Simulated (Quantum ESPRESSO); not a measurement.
# BP (F-43m): functionals and potentials for phonons, part 3 of 4

Wanted: the same phonon run on BP (F-43m) at several levels.

Quantum ESPRESSO 7.5; DFT LDA, scalar-relativistic, plane waves, PseudoDojo norm-conserving pseudopotentials.

So far, highest optical zone-centre mode (no LO-TO term) (cm⁻¹): step 6 (modes with the sum rule) 821.

### Step 9. Ground state, PBE, PseudoDojo NC

Level of this step: DFT PBE, scalar-relativistic, plane waves, PseudoDojo norm-conserving pseudopotentials (Quantum ESPRESSO).

Contents of scf.in:

```
 &control
    calculation='scf',
    prefix='x',
    outdir='./tmp',
    pseudo_dir='./pseudo',
    tprnfor=.true.,
    tstress=.true.,
 /
 &system
    ibrav=0,
    nat=2,
    ntyp=2,
    ecutwfc=76.0,
    occupations='fixed',
    nbnd=6,
 /
 &electrons
    conv_thr=1.0d-12,
    mixing_beta=0.7,
    electron_maxstep=100,
 /
ATOMIC_SPECIES
 B      10.8100  B.upf
 P      30.9738  P.upf
CELL_PARAMETERS angstrom
     0.000000000    2.273648700    2.273648700
     2.273648700    0.000000000    2.273648700
     2.273648700    2.273648700    0.000000000
ATOMIC_POSITIONS crystal
 B      0.000000000   0.000000000   0.000000000
 P      0.250000000   0.250000000   0.250000000
K_POINTS automatic
 8 8 8 0 0 0
```

Run with:

```console
$ OMP_NUM_THREADS=1 mpirun -n 4 pw.x -nk 4 -in scf.in > scf.out
```

Output:

```text
[banners, grids, parts of the stress and lines that vanish by symmetry left out]
[banner, memory and clock lines left out]
Program PWSCF v.7.5

[...]
kinetic-energy cutoff     =      76.0000  Ry
     charge density cutoff     =     304.0000  Ry
     scf convergence threshold =      1.0E-12
[...]
Exchange-correlation= PBE
                           (   1   4   3   4   0   0   0)
[...]
24 Sym. Ops. (no inversion) found
[...]
number of k points=    29
[...]
End of self-consistent calculation
[...]
highest occupied, lowest unoccupied level (ev):     9.1577   10.4458
!    total energy              =     -19.79363446 Ry
[...]
convergence has been achieved in  12 iterations
[...]
atom    1 type  1   force =     0.00000000    0.00000000   -0.00000000
     atom    2 type  2   force =    -0.00000000   -0.00000000    0.00000000
     Total force =     0.000000     Total SCF correction =     0.000000
[...]
total   stress  (Ry/bohr**3)                   (kbar)     P=       -0.02
[...]
XML data file, charge density, pseudopotentials, collected wavefunctions
```

The job ended after 3.2 s (4 MPI ranks of Arm Neoverse V1, shared host; 13 s of CPU time).

Numbers from this step:

* pressure: -0.002 GPa
* gap on the k-mesh: 1.288 eV

### Step 10. Zone-centre response, PBE, PseudoDojo NC

It starts from a fresh copy of the ground state of step 9.

Contents of ph.in:

```
phonons
 &inputph
    prefix='x',
    outdir='./tmp',
    fildyn='g.dyn',
    tr2_ph=1.0d-18,
    epsil=.true.,
 /
0.000000000000 0.000000000000 0.000000000000
```

Run with:

```console
$ OMP_NUM_THREADS=1 mpirun -n 4 ph.x -nk 4 -in ph.in > ph.out
```

Output:

```text
[banners, grids, parts of the stress and lines that vanish by symmetry left out]
[banner, memory and clock lines left out]
Program PHONON v.7.5

[...]
Exchange-correlation= PBE
                           (   1   4   3   4   0   0   0)
[...]
kinetic-energy cut-off    =      76.0000  Ry
     charge density cut-off    =     304.0000  Ry
     convergence threshold     =      1.0E-18
[...]
Exchange-correlation= PBE
                           (   1   4   3   4   0   0   0)
[...]
q = (   0.0000000   0.0000000   0.0000000 )
     25 Sym.Ops. (with q -> -q+G )
     G cutoff =  284.3075  (  14211 G-vectors)     FFT grid: ( 36, 36, 36)
     number of k points=    29
[...]
Mode symmetry, T_d (-43m)  point group:
[...]
Dielectric constant
[...]
End of electric fields calculation
          Dielectric constant in cartesian axis
          (       9.435153216       0.000000000      -0.000000000 )
[...]
Ey  (       -0.00000       -0.53155       -0.00000 )
      Ez  (       -0.00000       -0.00000       -0.53155 )
           atom    2  P     Mean Z*:        0.46163
      Ex  (        0.46163        0.00000        0.00000 )
      Ey  (        0.00000        0.46163        0.00000 )
      Ez  (        0.00000        0.00000        0.46163 )
          Effective charges Sum: Mean:       -0.06992
[...]
Effective charges (d Force / dE) in cartesian axis with asr applied:
           atom    1  B     Mean Z*:       -0.49659
[...]
atom    2  P     Mean Z*:        0.49659
[...]
q = (    0.000000000   0.000000000   0.000000000 )
[...]
freq (    1) =      -0.024973 [THz] =      -0.833009 [cm-1]
     freq (    2) =      -0.024973 [THz] =      -0.833009 [cm-1]
     freq (    3) =      -0.024973 [THz] =      -0.833009 [cm-1]
     freq (    4) =      23.990823 [THz] =     800.247711 [cm-1]
     freq (    5) =      23.990823 [THz] =     800.247711 [cm-1]
     freq (    6) =      23.990823 [THz] =     800.247711 [cm-1]
[...]
Mode symmetry, T_d (-43m)  point group:
     freq (   1-   3) =         -0.8  [cm-1]   --> T_2  G_15 P_4   I+R
     freq (   4-   6) =        800.2  [cm-1]   --> T_2  G_15 P_4   I+R
```

Wall time 33 s (4 MPI ranks); 2.2 min of CPU time.

Read from the output:

```
miss of the charge sum rule                                       : 0.06992 e
largest acoustic frequency at the zone centre before the sum rule : -0.83 cm⁻¹
highest optical zone-centre mode (no LO-TO term)                  : 800.2 cm⁻¹
lowest optical zone-centre mode                                   : 800.2 cm⁻¹
mean high-frequency dielectric constant                           : 9.435
largest Born charge in size (third of the trace)                  : 0.5316 e
```

Born charge (rows field, columns displacement), before the sum rule (e), principal values of the symmetric part by kind of site:

```
atom  atoms with these values      low   middle     high     mean
  B1                        1  -0.5316  -0.5316  -0.5316  -0.5316
  P2                        1   0.4616   0.4616   0.4616   0.4616
```

In full for B1:

```
-0.5316  0.0000  0.0000
 0.0000 -0.5316  0.0000
 0.0000  0.0000 -0.5316
```

The acoustic modes at Γ come out as far as 0.8 cm⁻¹ from zero, where they should vanish, a small numerical error; the Born charges miss their sum rule by 0.070 e, too much: mesh or cutoff is short for the field response.

### Step 11. Zone-centre analysis, PBE, PseudoDojo NC

Contents of dynmat.in:

```
 &input
    fildyn='g.dyn',
    asr='simple',
    fileig='dynmat.eig',
    lperm=.true.,
 /
```

Run with:

```console
$ dynmat.x -in dynmat.in > dynmat.out
```

Output:

```text
[banners, grids, parts of the stress and lines that vanish by symmetry left out]
[banner, memory and clock lines left out]
Program DYNMAT v.7.5

     Reading Dynamical Matrix from file g.dyn
     ...Force constants read
     ...epsilon and Z* read
     A direction for q was not specified:TO-LO splitting will be absent

     Polarizability (A^3 units)
     multiply by 0.262349 for Clausius-Mossotti correction
        15.779135   -0.000000    0.000000
         0.000000   15.779135    0.000000
[...]
IR activities are in (D/A)^2/amu units

# mode   [cm-1]    [THz]      IR
    1     -0.00   -0.0000    0.0000
    2     -0.00   -0.0000    0.0000
    3      0.00    0.0000    0.0000
    4    800.25   23.9908    0.7100
    5    800.25   23.9908    0.7100
    6    800.25   23.9908    0.7100

Electronic dielectric permittivity tensor (relative, adimensional)
[...]
... with zone-center polar mode contributions
[...]
0.000000    9.535745    0.000000
         0.000000    0.000000    9.535745
```

Wall time 0.44 s (1 thread).

This step gave:

- mean static dielectric constant: 9.536

Unit eigenvectors of the mass-weighted matrix after the sum rule; no LO-TO term. Modes at Γ, with each element's share of the kinetic energy:

```
mode  frequency (cm⁻¹)  symmetry  B %  P %
   1               0.0  acoustic   26   74
   2               0.0  acoustic   26   74
   3               0.0  acoustic   26   74
   4             800.2        T2   74   26
   5             800.2        T2   74   26
   6             800.2        T2   74   26
```

With PBE and PseudoDojo NC the highest optical mode lies at 800 cm⁻¹, -2.6 % from the first level, in a cell 4.1 % larger.

### Step 12. Check by a frozen phonon, PBE, PseudoDojo NC

The atoms are moved along one mode, by 0.015 Å at most in any Cartesian component, and the restoring forces give its frequency without the response code: a check of the response kernel of this functional.

Contents of frozen.in:

```
 &control
    calculation='scf',
    prefix='x',
    outdir='./tmp',
    pseudo_dir='./pseudo',
    tprnfor=.true.,
 /
 &system
    ibrav=0,
    nat=2,
    ntyp=2,
    ecutwfc=76.0,
    occupations='fixed',
    nbnd=6,
 /
 &electrons
    conv_thr=1.0d-11,
    mixing_beta=0.7,
    electron_maxstep=100,
 /
ATOMIC_SPECIES
 B      10.8100  B.upf
 P      30.9738  P.upf
CELL_PARAMETERS angstrom
     0.000000000    2.273648700    2.273648700
     2.273648700    0.000000000    2.273648700
     2.273648700    2.273648700    0.000000000
ATOMIC_POSITIONS crystal
 B      0.003298663  -0.003298663   0.003298663
 P      0.248848864   0.251151136   0.248848864
K_POINTS automatic
 8 8 8 0 0 0
```

Run with:

```console
$ OMP_NUM_THREADS=1 mpirun -n 4 pw.x -nk 4 -in frozen.in > frozen.out
```

Output:

```text
[banners, grids, parts of the stress and lines that vanish by symmetry left out]
[banner, memory and clock lines left out]
Program PWSCF v.7.5

     Message from routine setup:
     using ibrav=0 with symmetry is DISCOURAGED, use correct ibrav instead

     G-vector sticks info

     bravais-lattice index     =            0
     lattice parameter (alat)  =       6.0763  a.u.
     unit-cell volume          =     158.6341 (a.u.)^3
     number of atoms/cell      =            2
     number of atomic types    =            2
     number of electrons       =         8.00
     number of Kohn-Sham states=            6
     kinetic-energy cutoff     =      76.0000  Ry
     charge density cutoff     =     304.0000  Ry
     scf convergence threshold =      1.0E-11
     mixing beta               =       0.7000
     number of iterations used =            8  plain     mixing
     Exchange-correlation= PBE
                           (   1   4   3   4   0   0   0)

     celldm(1)=   6.076272  celldm(2)=   0.000000  celldm(3)=   0.000000
     celldm(4)=   0.000000  celldm(5)=   0.000000  celldm(6)=   0.000000

     crystal axes: (cart. coord. in units of alat)
               a(1) = (   0.000000   0.707107   0.707107 )
               a(2) = (   0.707107   0.000000   0.707107 )
               a(3) = (   0.707107   0.707107   0.000000 )

     reciprocal axes: (cart. coord. in units 2 pi/alat)
               b(1) = ( -0.707107  0.707107  0.707107 )
               b(2) = (  0.707107 -0.707107  0.707107 )
               b(3) = (  0.707107  0.707107 -0.707107 )

     PseudoPot. # 1 for B  read from file:
     ./pseudo/B.upf
     Pseudo is Norm-conserving + core correction, Zval =  3.0
     Using radial grid of 1534 points,  4 beta functions with:
                l(1) =   0
                l(2) =   0
                l(3) =   1
                l(4) =   1

     PseudoPot. # 2 for P  read from file:
     ./pseudo/P.upf
     Pseudo is Norm-conserving + core correction, Zval =  5.0
     Using radial grid of 1298 points,  6 beta functions with:
                l(1) =   0
                l(2) =   0
                l(3) =   1
                l(4) =   1
                l(5) =   2
                l(6) =   2

     atomic species   valence    mass     pseudopotential
     B                 3.00    10.81000     B ( 1.00)
     P                 5.00    30.97380     P ( 1.00)

      4 Sym. Ops. (no inversion) found

   Cartesian axes

     site n.     atom                  positions (alat units)
         1        B      tau(   1) = (   0.0000000   0.0046650   0.0000000  )
         2        P      tau(   2) = (   0.3535534   0.3519254   0.3535534  )

     number of k points=    95
                       cart. coord. in units 2pi/alat
        k(    1) = (   0.0000000   0.0000000   0.0000000), wk =   0.0039062
        k(    2) = (   0.0883883   0.0883883  -0.0883883), wk =   0.0156250
        k(    3) = (   0.1767767   0.1767767  -0.1767767), wk =   0.0156250
        [... further k-points left out ...]

     Dense  grid:    14211 G-vectors     FFT dimensions: (  36,  36,  36)

     Initial potential from superposition of free atoms

     starting charge       7.9996, renormalised to       8.0000
     Starting wfcs are    8 randomized atomic wfcs

     per-process dynamical memory:    17.1 Mb

     Self-consistent Calculation

     iteration #  1     ecut=    76.00 Ry     beta= 0.70
     Davidson diagonalization with overlap
     ethr =  1.00E-02,  avg # of iterations =  4.4

     total energy              =     -19.76112810 Ry
     estimated scf accuracy    <       0.14310600 Ry

     iteration #  2     ecut=    76.00 Ry     beta= 0.70
     Davidson diagonalization with overlap
     ethr =  1.79E-03,  avg # of iterations =  2.0

     total energy              =     -19.78999320 Ry
     estimated scf accuracy    <       0.01945987 Ry

     iteration #  3     ecut=    76.00 Ry     beta= 0.70
     Davidson diagonalization with overlap
     ethr =  2.43E-04,  avg # of iterations =  2.2

     total energy              =     -19.79309812 Ry
     estimated scf accuracy    <       0.00048282 Ry

     iteration #  4     ecut=    76.00 Ry     beta= 0.70
     Davidson diagonalization with overlap
     c_bands:  2 eigenvalues not converged
     ethr =  6.04E-06,  avg # of iterations =  6.7

     total energy              =     -19.79330830 Ry
     estimated scf accuracy    <       0.00015713 Ry

     iteration #  5     ecut=    76.00 Ry     beta= 0.70
     Davidson diagonalization with overlap
     c_bands:  2 eigenvalues not converged
     ethr =  1.96E-06,  avg # of iterations =  3.1

     total energy              =     -19.79334920 Ry
     estimated scf accuracy    <       0.00000739 Ry

     iteration #  6     ecut=    76.00 Ry     beta= 0.70
     Davidson diagonalization with overlap
     ethr =  9.23E-08,  avg # of iterations =  1.9

     total energy              =     -19.79335042 Ry
     estimated scf accuracy    <       0.00000018 Ry

     iteration #  7     ecut=    76.00 Ry     beta= 0.70
     Davidson diagonalization with overlap
     ethr =  2.31E-09,  avg # of iterations =  3.5

     total energy              =     -19.79335057 Ry
     estimated scf accuracy    <       0.00000002 Ry

     iteration #  8     ecut=    76.00 Ry     beta= 0.70
     Davidson diagonalization with overlap
     ethr =  3.00E-10,  avg # of iterations =  2.2

     total energy              =     -19.79335058 Ry
     estimated scf accuracy    <          1.6E-10 Ry

     iteration #  9     ecut=    76.00 Ry     beta= 0.70
     Davidson diagonalization with overlap
     ethr =  1.96E-12,  avg # of iterations =  5.6

     total energy              =     -19.79335058 Ry
     estimated scf accuracy    <          1.3E-10 Ry

     iteration # 10     ecut=    76.00 Ry     beta= 0.70
     Davidson diagonalization with overlap
     ethr =  1.66E-12,  avg # of iterations =  1.8

     End of self-consistent calculation

          k = 0.0000 0.0000 0.0000 (  1807 PWs)   bands (ev):

    -6.2469   9.0013   9.1596   9.3139  12.4509  12.5532

          k = 0.0884 0.0884-0.0884 (  1790 PWs)   bands (ev):

    -5.9676   7.3694   8.6013   8.7902  13.0085  13.1252

     [... levels at further k-points left out ...]

     highest occupied, lowest unoccupied level (ev):     9.3139   10.4428

!    total energy              =     -19.79335058 Ry
     estimated scf accuracy    <          2.9E-12 Ry

     The total energy is the sum of the following terms:
     one-electron contribution =       6.51553887 Ry
     hartree contribution      =       1.26745471 Ry
     xc contribution           =      -6.63658591 Ry
     ewald contribution        =     -20.93975825 Ry

     convergence has been achieved in  10 iterations

     Forces acting on atoms (cartesian axes, Ry/au):

     atom    1 type  1   force =     0.00000000   -0.01484437   -0.00000000
     atom    2 type  2   force =    -0.00000000    0.01484437    0.00000000

     Total force =     0.020993     Total SCF correction =     0.000000

     XML data file, charge density, pseudopotentials, collected wavefunctions
```

Run time: 6.5 s. Hardware: 4 MPI ranks.

Read from the output:

* gap on the k-mesh: 1.129 eV
* frequency from the forces: 800.1 cm⁻¹
* frequency from linear response: 800.2 cm⁻¹

The forces give 800.1 cm⁻¹ against 800.2 cm⁻¹ from linear response after the sum rule.

### Step 13. Modes along a direction of q (0 0 1)

Contents of dynmat.in:

```
 &input
    fildyn='g.dyn',
    asr='simple',
    fileig='dynmat.eig',
    q(1)=0.0,
    q(2)=0.0,
    q(3)=1.0,
 /
```

Run with:

```console
$ dynmat.x -in dynmat.in > dynmat.out
```

Output:

```text
[banner, memory and clock lines left out]
Program DYNMAT v.7.5

     Reading Dynamical Matrix from file g.dyn
     ...Force constants read
     ...epsilon and Z* read

     Polarizability (A^3 units)
     multiply by 0.262349 for Clausius-Mossotti correction
        15.779135   -0.000000    0.000000
         0.000000   15.779135    0.000000
        -0.000000   -0.000000   15.779135

     IR activities are in (D/A)^2/amu units

# mode   [cm-1]    [THz]      IR
    1     -0.00   -0.0000    0.0000
    2     -0.00   -0.0000    0.0000
    3      0.00    0.0000    0.0000
    4    800.25   23.9908    0.7100
    5    800.25   23.9908    0.7100
    6    804.50   24.1184    0.7100
```

Run time: 0.45 s. Hardware: 1 thread.

Numbers from this step:

```
highest mode moved by the LO-TO term : 804.5 cm⁻¹
```

Zone-centre frequencies as printed; negative means imaginary. Modes:

```
mode  frequency (cm⁻¹)
   1                 0
   2                 0
   3                 0
   4             800.2
   5             800.2
   6             804.5
```

The field moves one mode, from 800 to 804 cm⁻¹; the others stay.

### Step 14. Relaxing the cell and atoms, PBEsol, PseudoDojo NC

The potential files change with the level, under the same file names as before.

This step: DFT PBEsol, scalar-relativistic, plane waves, PseudoDojo norm-conserving pseudopotentials (Quantum ESPRESSO 7.5).

Contents of relax.in:

```
 &control
    calculation='vc-relax',
    prefix='x',
    outdir='./tmp',
    pseudo_dir='./pseudo',
    tprnfor=.true.,
    tstress=.true.,
    forc_conv_thr=2.0d-05,
    etot_conv_thr=1.0d-07,
    nstep=40,
 /
 &system
    ibrav=0,
    nat=2,
    ntyp=2,
    ecutwfc=91,
    occupations='fixed',
    nbnd=6,
 /
 &electrons
    conv_thr=1.0d-11,
    mixing_beta=0.7,
    electron_maxstep=100,
 /
 &ions
 /
 &cell
    press_conv_thr=0.2,
 /
ATOMIC_SPECIES
 B      10.8100  B.upf
 P      30.9738  P.upf
CELL_PARAMETERS angstrom
     0.000000000    2.243617474    2.243617474
     2.243617474    0.000000000    2.243617474
     2.243617474    2.243617474    0.000000000
ATOMIC_POSITIONS crystal
 B      0.000000000   0.000000000   0.000000000
 P      0.250000000   0.250000000   0.250000000
K_POINTS automatic
 10 10 10 0 0 0
```

Run with:

```console
$ OMP_NUM_THREADS=1 mpirun -n 4 pw.x -nk 4 -in relax.in > relax.out
```

Output:

```text
[banners, grids, parts of the stress and lines that vanish by symmetry left out]
[banner, memory and clock lines left out]
Program PWSCF v.7.5

[...]
kinetic-energy cutoff     =      91.0000  Ry
     charge density cutoff     =     364.0000  Ry
     scf convergence threshold =      1.0E-11
[...]
energy convergence thresh.=      1.0E-07
     force convergence thresh. =      2.0E-05
     press convergence thresh. =      2.0E-01
     Exchange-correlation= PBESOL
                           (   1   4  10   8   0   0   0)
[...]
24 Sym. Ops. (no inversion) found
[...]
number of k points=    47
[...]
End of self-consistent calculation
[...]
highest occupied, lowest unoccupied level (ev):     9.6693   10.7637
!    total energy              =     -19.77997177 Ry
[...]
convergence has been achieved in  10 iterations
[...]
Exchange-correlation= PBESOL
                           (   1   4  10   8   0   0   0)
[...]
24 Sym. Ops. (no inversion) found
[...]
number of k points=    47
[...]
c_bands:  1 eigenvalues not converged
     c_bands:  1 eigenvalues not converged
     c_bands:  1 eigenvalues not converged
     c_bands:  1 eigenvalues not converged
     c_bands:  1 eigenvalues not converged
     c_bands:  1 eigenvalues not converged
[...]
End of self-consistent calculation
[...]
highest occupied, lowest unoccupied level (ev):     9.3621   10.4852
!    total energy              =     -19.78042277 Ry
[...]
convergence has been achieved in  12 iterations
[...]
atom    1 type  1   force =    -0.00000000    0.00000000    0.00000000
     atom    2 type  2   force =     0.00000000   -0.00000000   -0.00000000
     Total force =     0.000000     Total SCF correction =     0.000000
[...]
total   stress  (Ry/bohr**3)                   (kbar)     P=        0.01
[...]
XML data file, charge density, pseudopotentials, collected wavefunctions
```

Wall time 17 s (4 MPI ranks).

The steps of the relaxation:

```
step  energy less that of the first step (eV)  largest force (eV/Å)  pressure (GPa)  volume (Å³)
   1                                   0.0000                0.0000            3.92        22.59
   2                                  -0.0060                0.0000            0.40        23.04
   3                                  -0.0061                0.0000            0.01        23.10
   4                                  -0.0061                0.0000            0.00        23.10
   5                                  -0.0061                0.0000            0.00        23.10
```

```
conventional cell, symmetrised  before  after  change
                         a (Å)   4.487  4.521  +0.7 %
                         b (Å)   4.487  4.521  +0.7 %
                         c (Å)   4.487  4.521  +0.7 %
              volume (Å³/atom)   11.29  11.55  +2.3 %
```

The relaxed structure:

```
CELL_PARAMETERS angstrom
0.00000 2.26033 2.26033
2.26033 0.00000 2.26033
2.26033 2.26033 0.00000
ATOMIC_POSITIONS crystal
B 0.00000 0.00000 0.00000
P 0.25000 0.25000 0.25000
```

Read from the output:

```
volume per atom   : 11.55 Å³
pressure          : 0.001 GPa
gap on the k-mesh : 1.123 eV
```

The volume changes by +2.3 % from the cell with which this run began.

(Part 3 of 4 ends here.)

[Host names and launcher messages were left out of these logs when they were recorded.]

[Logs are printed without paths, hosts, clocks, repeated set-up lines and the standing remarks that a program may print on its own settings, such as how far it seeks lower states.]

[Hosts, paths, dates, database ids (printed as entryN), source tags and the programs' standing remarks are cut or masked in the printed files.]
